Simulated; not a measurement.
# BP (F-43m): P_B, q = 0, part 2 of 2

How does the lattice of BP (F-43m) respond to P_B at charge 0, and which states lie at the filling edge? The model is a cell of 54 host atoms with 1 B taken out and 1 P put in.

Plane-wave PAW DFT, r2SCAN; relaxation and single points of a defect supercell.

So far: Set-up; Relaxing the atoms, r2SCAN.

## 3. Single point

Level of this step: plane-wave PAW DFT, r2SCAN; single point of a neutral defect supercell on the structure relaxed with r2SCAN; PAW set soft_1.

This run also reports how far each state near the gap is spread.

q0.point/input.yaml reads:

```yaml
crystal:
  checkpoint: "../q0.relax.run"
  host: checkpoint
basis:
  ecutwfc: 500
  xc_grid: 2
hamiltonian:
  xc: r2scan
  pseudopotentials: { kind: paw, paw: { folder: soft_1 } }
kpoints:
  mp_grid: { grid: [2, 2, 2], shift: [0.5, 0.5, 0.5] }
scf:
  occupations: { method: fixed }
  max_iter: 100
output:
  forces: true
  eigenvalues: true
  charged_corrections:
    epsilon: 9.31
    static_epsilon: 9.42
    defect_position: [0.666667, 0.333333, 0.666667]
  eigenstates: { localisation: true }
  populations: true
  band_densities: [{ bands: [v1, v1] }, { bands: [c1, c1] }]
  write_density: true
  write_potential: true
  volumetric_format: npy
checkpoint:
  read: "../q0.relax.run"
  write: "../q0.point.run"
  compress: false
  write_wavefunctions: false
  write_every: 100000
```

Run with:

```console
$ dft run input.yaml --threads 4 --pin off --max-ram 7536MiB --backend cpu --events-out ev --progress --plain --runs-dir out
```

Numbers of over 12 decimals in the logs are rounded to 6 here.

The program printed:

```text
[...]
crystal.checkpoint: the structure is that of <dir>, a `relax` run, at its step 6: its result, under r2scan at a charge of 0 e; 54 atoms read, 0 with a starting moment; crystal.structure_sha256 for this input is
[...]
Crystal: 54 atoms, lattice volume = 630.129 Å³
Basis set: ecut = 500 eV, 16049 PW (Γ), exchange–correlation on 144×144×144 points (8 copies of the dense FFT grid, shifted against one another)
Bands: 163, of which v1, the nominal top of the filled ones, is band 109 counted from 1 (108 counted from 0)
Symmetry: 1 space group operations
[...]
k-points: 4 of 8 (time reversal used)
[...]
SCF iter   1: F=—  HF=-25349.274543 eV  |F-HF|=—  |Δ(HF+E_count)|=         —  Δρ=6.99e-7  dr2=2.34e-9  dr2_τ=4.32e-11  ethr=3.40e-12  ⟨swp⟩=3.0  Hψ=1533  notcnv=0
[...]
SCF iter   2: F=-25349.274543 eV  HF=-25349.274543 eV  |F-HF|=6.58e-10  |Δ(HF+E_count)|=   1.05e-9  Δρ=4.38e-7  dr2=9.16e-10  dr2_τ=1.56e-11  ethr=1.07e-12  ⟨swp⟩=8.0  Hψ=2976  notcnv=0
SCF 1 converged in 2 iterations: F = -25349.274543 eV  dr2 = 9.16e-10
[...]
SCF converged after 2 iterations
Free energy (F): -25349.274543 eV
[...]
Internal energy: -25349.274543 eV  (E = F + TS)
E sigma→0 (E₀):  -25349.274543 eV
Fermi energy:    10.764598 eV
[...]
--- Forces (eV/Å), atoms counted from 1 ---
  atom   1  B     -0.00083369    -0.00003479    -0.00236882
  atom   2  P      0.00083075     0.00106614    -0.00435860
  [... 19 atoms left out ...]
  atom  22  P      0.00997350     0.01378353     0.01257141
  [... 1 atom left out ...]
  atom  24  P      0.00242944    -0.00772320     0.00095768
  [... 3 atoms left out ...]
  atom  28  P      0.00142536     0.00132008    -0.00353180
  atom  29  B      0.00123628    -0.00115985     0.00056540
  [... 10 atoms left out ...]
  atom  40  P     -0.00480378    -0.00283416     0.00041550
  atom  41  B     -0.00025115    -0.00015906    -0.00083343
  [... 1 atom left out ...]
  atom  43  B      0.00002561    -0.00053250     0.00215842
  [... 1 atom left out ...]
  atom  45  B      0.00150655    -0.00040841     0.00118722
  [... 1 atom left out ...]
  atom  47  P     -0.01526932    -0.00475856    -0.01104410
  [... 5 atoms left out ...]
  atom  53  B     -0.00088685    -0.00020842    -0.00059272
  [... 1 atom left out ...]
  max |Σ_I F_I| component: 2.00e-3 eV/Å
--- Band table (eV) ---
[...]
[... further k-points left out ...]
--- Löwdin populations: 54 sites ---
  site symbol       q [e]
     0      B      3.6467
     1      P      4.2862
  [... 19 atoms left out ...]
    21      P      4.3489
  [... 1 atom left out ...]
    23      P      4.3533
  [... 3 atoms left out ...]
    27      P      4.3534
    28      B      3.6526
  [... 10 atoms left out ...]
    39      P      4.3533
    40      B      3.6524
  [... 1 atom left out ...]
    42      B      3.6571
  [... 1 atom left out ...]
    44      B      3.6525
  [... 1 atom left out ...]
    46      P      4.7544
  [... 5 atoms left out ...]
    52      B      3.6570
  [... 1 atom left out ...]
  spilling = 0.009869 (of n_electrons = 218.000000)
--- Band densities, each state counted as filled ---
  window                                       electrons  max residual (eV)  cut levels
  bands: [v1, v1]                               2.000000             2.6e-9           0
  bands: [c1, c1]                               2.000000             1.5e-5           1
```

The job ended after 43 s (4 threads of Arm Neoverse N1, shared host; peak memory 2.6 GiB).

From eigenstates.tsv, first k-point; energies on the run's zero. The participation number counts the atoms that a state is spread over, of 54; bands count from 0.

```csv
spin,band,energy (eV),occupation,participation,largest share on,share
both,103,8.139,2.00,52.9,B21,0.02
both,104,8.139,2.00,52.9,B21,0.02
both,105,8.332,2.00,51.5,B21,0.03
both,106,9.081,2.00,52.5,B1,0.02
both,107,9.081,2.00,52.5,B27,0.02
both,108,10.560,2.00,22.7,P47,0.11
both,109,10.965,0.00,32.6,P47,0.10
both,110,10.966,0.00,32.7,P47,0.10
both,111,11.177,0.00,29.2,P47,0.11
both,112,11.359,0.00,44.5,P24,0.05
both,113,11.359,0.00,44.5,P40,0.05
```

Under r2SCAN at the first k-point of a 2×2×2 shifted mesh, the highest filled state is spread over 23 of 54 atoms, and the lowest empty one, 0.41 eV above it, is spread over 33 of 54 atoms.

Löwdin populations of the atoms near the centre, and their excess over far atoms of the same element, which can also hold differences between inequivalent host sites (the log counts sites from 0):

```csv
atom,distance from the centre (Å),electrons,excess
P47,0.06,4.754,0.462
P22,2.11,4.349,0.056
P28,2.19,4.353,0.061
P24,2.19,4.353,0.060
P40,2.20,4.353,0.061
B29,3.22,3.653,0.008
B45,3.22,3.652,0.008
B41,3.22,3.652,0.008
```

Smooth density of the highest filled band in the ac plane at fractional y = 0.333, through the centre, with atoms of B and P within 0.45 Å of it.

Ten steps, logarithmic in the rise over the least value, from '_' (0.000 Å⁻³) to '@' (0.066 Å⁻³), each cell a mean:
```
::----....::::....::--==--::::--====--::--::....__..::
........::====::....--==++****++++==--::::::----::....
______..--==++--....--==**####**++--::..::--==++==::__
______..::====--::..::==++******==::..::::--======--..
....____..::--::::::::--==++++++==++++++==--------::::
--::..____..::::::::------====++**%%%%%%**==--::::::::
====--..__..::------==------==**####@@@@%%**--....::--
==++++--..__--==----====------++**++**@@@@##--..::----
==++++==::..--====----------::--++****##%%**--::======
--======------------::::::::--::--++**####++==++++++==
..::::::::------::....::::------::--==++++++**##**++--
..::::::::::----..____..----------::----==++**####++::
------::::::::::::......::----::::--------==++****++::
======--::....::----::::..::::::::--==------====++==--
++++==--..__..::--====::......::::--====--------------
==**++--..__..::::--==--::____::----------::......::::
::++++==----::::::::----::::..::====----::::::::......
::--==++++++++==::::::::::::------====--::::--==--::..
__..--==******++::____....::------::::::::::======--::
____::--++****++--__....::::::----..______..--====--..
......::--++++++--::::::::::::::----::..____..::::::..
--::....::--====++++====--::..::==++==--..______....::
====::..__..::==++**++====--..::==++++==--..____....--
--==--..____..::--==++==--::..::========--::______..::
```
Columns run along a (9.6 Å), rows up along c (9.6 Å). Atoms in or near the plane, at fractional coordinates: B at (0.00, 0.00), B at (0.00, 0.33), B at (0.00, 0.67), B at (0.33, 0.00), B at (0.33, 0.33), B at (0.33, 0.67), B at (0.67, 0.00), B at (0.67, 0.33), P at (0.67, 0.67).

Smooth density of the lowest empty band in the ac plane at fractional y = 0.333, through the centre, with atoms of B and P within 0.45 Å of it.

Ten steps, logarithmic in the rise over the least value, from '_' (0.001 Å⁻³) to '@' (0.059 Å⁻³), each cell a mean:
```
----::..::----::::::--::::--====------::::::::::....::
----::..--++++==::..::::==++****++++==--....--==--::..
..::::..::==**++==..__::==**######****++--..::====--::
....::..__::==++==::__::==********####**++==::------::
......::..__..----::..::==**####++**####**++==::..::::
::::..::::::..__..::..::==**%%%%%%**%%%%%%##++==::..::
==--::----======::------==++##@@@@##%%@@@@%%**++==--::
==++==--==++++++==--==++++++**%%@@%%**%%%%%%##**++==--
==++++==++++**++++====++**####**##%%%%%%##****##**==--
==++++++++****++========++##%%%%**##@@@@@@****####++--
========++++++==----======++%%%%%%**##@@@@##**####**==
========--==++==::::========++##%%##++**####******++==
======----::----::..--==++++====**##++====++++++++==--
--====----::::------::--==========++++--::----------::
======----::::----==--::----========++--..........::--
--====--::::::::----==--::::----======--::..::::....::
------::..::::::--------::::::--++++++--..::====--::::
::----------::::::::::----====++++++++==....==++++==::
..::--==++++==::::::..::::==++++**++++==--__::++++++--
____::--==++==--::::::::::--==++++++++==--..__::====--
____..::--====--..::--------==++++====--::::......::..
..______::--==------==========++++++==::::::..::::::..
::..______..----==============++++**++==::....::------
::::..____....------==----==============--......::----
```
Columns run along a (9.6 Å), rows up along c (9.6 Å). Atoms in or near the plane, at fractional coordinates: B at (0.00, 0.00), B at (0.00, 0.33), B at (0.00, 0.67), B at (0.33, 0.00), B at (0.33, 0.33), B at (0.33, 0.67), B at (0.67, 0.00), B at (0.67, 0.33), P at (0.67, 0.67).

Electrostatic potential energy in the ac plane at fractional y = 0.333, through the centre, with atoms of B and P within 0.45 Å of it. With pseudopotentials it is smooth inside the atoms' cores, unlike the true potential.

Ten even steps from '_' (-33 eV) to '@' (12 eV), each cell a mean:
```
__..**%%########::__..**##****####--__..++%%####%%##::
++++##%%**--==####++++##%%**====####**++##%%**--==####
%%%%@@%%##--::==##@@@@@@@@##++==**%%@@@@@@%%##--::==##
@@@@@@@@%%**==++##@@@@@@@@@@%%####%%@@@@@@@@%%**====##
@@@@@@@@@@@@%%##%%@@@@@@@@@@@@%%##%%@@@@@@@@@@@@%%##%%
%%@@@@@@@@@@%%####%%@@@@@@@@%%##====**%%@@@@@@@@%%####
--##@@@@@@@@%%==..--##@@@@@@%%**______--##@@@@@@%%==..
__::##@@@@@@%%==____::%%@@@@%%##..______==%%@@@@%%==__
__..++%%########--__..**%%%%##%%++..____::##%%%%%%##--
++++##%%**--==**##++++####**==++##**--..--####****####
%%%%@@%%##--::==##%%%%%%%%**----**%%%%####%%%%**====##
%%@@@@@@%%**====##@@@@@@@@%%**==++%%@@@@@@@@@@%%++==**
%%@@@@@@@@@@%%##%%@@@@@@@@@@%%####%%@@@@@@@@@@@@%%####
%%@@@@@@@@@@%%####%%@@@@@@@@@@%%####%%@@@@@@@@@@%%####
--##@@@@@@@@%%==::--##@@@@@@@@%%==::--##@@@@@@@@%%++::
__::##@@@@@@%%==____::%%@@@@@@%%==____::##@@@@@@%%==__
____++%%########--__..**%%########::__..++%%########::
++==**%%**--==**##++==##%%**--==####++==**%%**--==**##
%%%%%%%%##--::==##%%%%@@%%##--::==##%%%%%%%%##--::==##
@@@@@@@@%%**====##@@@@@@@@%%**====##@@@@@@@@%%**====##
@@@@@@@@@@@@%%##%%@@@@@@@@@@@@%%##%%@@@@@@@@@@@@%%##%%
%%@@@@@@@@@@%%####%%@@@@@@@@@@%%####%%@@@@@@@@@@%%####
--##@@@@@@@@%%--..--##@@@@@@@@%%==..--##@@@@@@@@%%==..
__::##@@@@@@%%--____::%%%%%%%%%%==____::##@@@@@@%%==__
```
Columns run along a (9.6 Å; values clipped at the 3rd and 97th percentile), rows up along c (9.6 Å). Atoms in or near the plane, at fractional coordinates: B at (0.00, 0.00), B at (0.00, 0.33), B at (0.00, 0.67), B at (0.33, 0.00), B at (0.33, 0.33), B at (0.33, 0.67), B at (0.67, 0.00), B at (0.67, 0.33), P at (0.67, 0.67).

From the caveats of place-levels on the r2SCAN run of this state at a 2×2×2 shifted mesh, each cut to its opening words:

- charge 0: its alignment with the host at atomic sites is doubtful: the mean over the far sites moves by -0.0820 eV from their farther parts to their nearer, more than [...]

## 4. Results

```json
{
  "charge": "0",
  "total moment": "none, the run has no spin polarisation",
  "energy gained in the first finished relaxation of this state as set up": "3.33 eV, from the randomly displaced start",
  "largest displacement from the ideal sites": "0.23 Å",
  "neighbours of P47": "P 2.17, P 2.17, P 2.17, P 2.17, B 3.18, B 3.18, B 3.18, B 3.24, B 3.24, B 3.24, B 3.24, B 3.24, B 3.24 Å",
  "move of P47 off its site": "0.06 Å",
  "highest filled state at the first k-point": "spread over 23 of 54 atoms",
  "lowest empty state at the first k-point": "0.41 eV above it, spread over 33 of 54 atoms"
}
```

**Reading.** At charge 0 the cell relaxes by 3.33 eV from its start (a figure that depends in part on that start) in its first finished relaxation; after the last one (r2SCAN) atoms stand up to 0.23 Å from the ideal sites; at the first k-point the highest filled state is spread over 23 of 54 atoms and the lowest empty one lies 0.41 eV above it. place-levels (r2SCAN) holds charge 0 at 0 μB (lowest) and 2 μB (0.47 eV over the lowest), and puts (+1/0) at 1.10 eV and (0/−1) at 1.49 eV (with band filling) (no change of the lowest state) above the valence top, with a gap of 1.41 eV. The energy fell by 3.334 eV from the randomly displaced start; against the sites as typed, P28 ends farthest off, by 0.23 Å, once the mean shift is taken out. Limits: r2SCAN makes the gap too small and tends to spread out bound carriers.

[Logs are printed without paths, hosts, clocks, repeated set-up lines and the standing remarks that a program may print on its own settings, such as how far it seeks lower states.]

[Hosts, paths, dates, database ids (printed as entryN), source tags and the programs' standing remarks are cut or masked in the printed files.]

[A defect's name tells the site on which it was built; relaxed atoms can leave that site.]

[For some hosts the program warned that the k-mesh of the response run may be too coarse for force constants and the static dielectric constant; such warnings are not shown here.]
